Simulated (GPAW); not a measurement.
# Cl K edge of AgCl (Pm-3m): cell size and cost

How large a supercell does the Cl K edge of AgCl (Pm-3m) need, and what does it cost? The absorber has 8 Ag at 2.97 Å (cubic, site symmetry m-3m).

The runs were made apart and are set side by side; the one with the holes farthest apart serves as the reference. All curves get a further Gaussian of 1.5 eV full width, so that line shapes and meshes matter less.

## (1) Cost and result by level

| run | hole distance (Å) | k mesh | core time | raw zero (eV) | zero less the added terms (eV) | r.m.s. from the reference after the best shift (%) |
| --- | --- | --- | --- | --- | --- | --- |
| GPAW LDA, 8 atoms | 5.9 | 6×6×6 | 6.5 min | 2825.1 | 2807.3 | 12 |
| GPAW LDA, 16 atoms | 6.9 | 5×5×5 | 27 min | 2824.8 | 2807.0 | - |

Times are from shared hosts. The zero: total-energy differences, less 17.8 eV, the free-atom term for the hole's spin; LDA puts this hole about 10 eV below PBE, itself good to a few eV.

```
E (eV)  GPAW LDA, 8 atoms  GPAW LDA, 16 atoms
 -2.00               0.01                0.00
 -1.25               0.08                0.04
 -0.50               0.42                0.27
  0.25               0.97                0.90
  1.00               1.05                1.41
  1.75               0.67                1.07
  2.50               0.71                0.57
  3.25               1.20                0.62
  4.00               1.47                1.03
  4.75               1.21                1.24
  5.50               0.94                1.17
  6.25               0.83                1.09
  7.00               0.82                0.95
  7.75               0.91                0.90
  8.50               0.91                0.95
  9.25               0.81                0.88
 10.00               0.78                0.76
 10.75               0.81                0.72
 11.50               0.81                0.74
 12.25               0.75                0.75
 13.00               0.65                0.71
 13.75               0.58                0.66
 14.50               0.63                0.66
 15.25               0.80                0.77
 16.00               1.06                0.97
 16.75               1.32                1.21
 17.50               1.52                1.42
 18.25               1.58                1.54
 19.00               1.52                1.55
 19.75               1.42                1.49
 20.50               1.37                1.43
 21.25               1.37                1.40
 22.00               1.36                1.37
 22.75               1.30                1.33
 23.50               1.20                1.24
 24.25               1.06                1.12
 25.00               0.95                1.00
 25.75               0.88                0.91
 26.50               0.86                0.88
 27.25               0.87                0.88
 28.00               0.90                0.89
 28.75               0.93                0.91
 29.50               0.96                0.93
 30.25               0.98                0.96
 31.00               0.99                0.99
```

## (2) Reading

The smallest cell differs from the reference by 12 % r.m.s. after a shift of 0.4 eV at 0.24 of its cost, so it gives the main features but not their heights. Its highest intensity below 16 eV lies at 4.0 eV against 1.1 eV. Whether the reference itself is converged wasn't tested.

 Lifetime broadening is put in by hand, and intensities beyond about 20 eV depend on it. No gap over 0.35 eV is found on the unit cell's mesh (right for a metal, a fault of the functional for a small-gap or correlated insulator) in AgCl (Pm-3m) and AgCl (Pm-3m). Some cells keep the holes under 6.5 Å apart, so shapes are probably not fully converged. The structures are entries of the Materials Project (computed), used as given.

Measured cost of this study's runs, whether or not they are used above (GPAW, LDA, AgCl, cutoff 430 eV), on shared hosts:

| run | atoms | k-mesh | spectrum's k-mesh | empty bands | core hole | hardware | wall time |
| --- | --- | --- | --- | --- | --- | --- | --- |
| SCF | 2 | 7×7×7 | – | – | – | 4 MPI ranks of Arm Neoverse V2 | 3.2 s |
| SCF | 16 | 4×4×4 | – | – | – | 4 MPI ranks of Arm Neoverse V2 | 74 s |
| core-level spectrum | 16 | 4×4×4 | 5×5×5 | 195 | XCH | 4 MPI ranks of Arm Neoverse V2 | 6.8 min |
| SCF | 2 | 7×7×7 | – | – | – | 2 MPI ranks of Arm Neoverse V2 | 3.9 s |
| SCF | 8 | 5×5×5 | – | – | – | 2 MPI ranks of Arm Neoverse V2 | 35 s |
| core-level spectrum | 8 | 5×5×5 | 6×6×6 | 99 | XCH | 2 MPI ranks of Arm Neoverse V2 | 3.3 min |
| SCF | 4 | 7×7×7 | – | – | – | 2 MPI ranks of Arm Neoverse V2 | 9.4 s |

[Logs are printed without paths, hosts, clocks, repeated set-up lines and the standing remarks that a program may print on its own settings, such as how far it seeks lower states.]

[Hosts, paths, dates, database ids (printed as entryN), source tags and the programs' standing remarks are cut or masked in the printed files.]
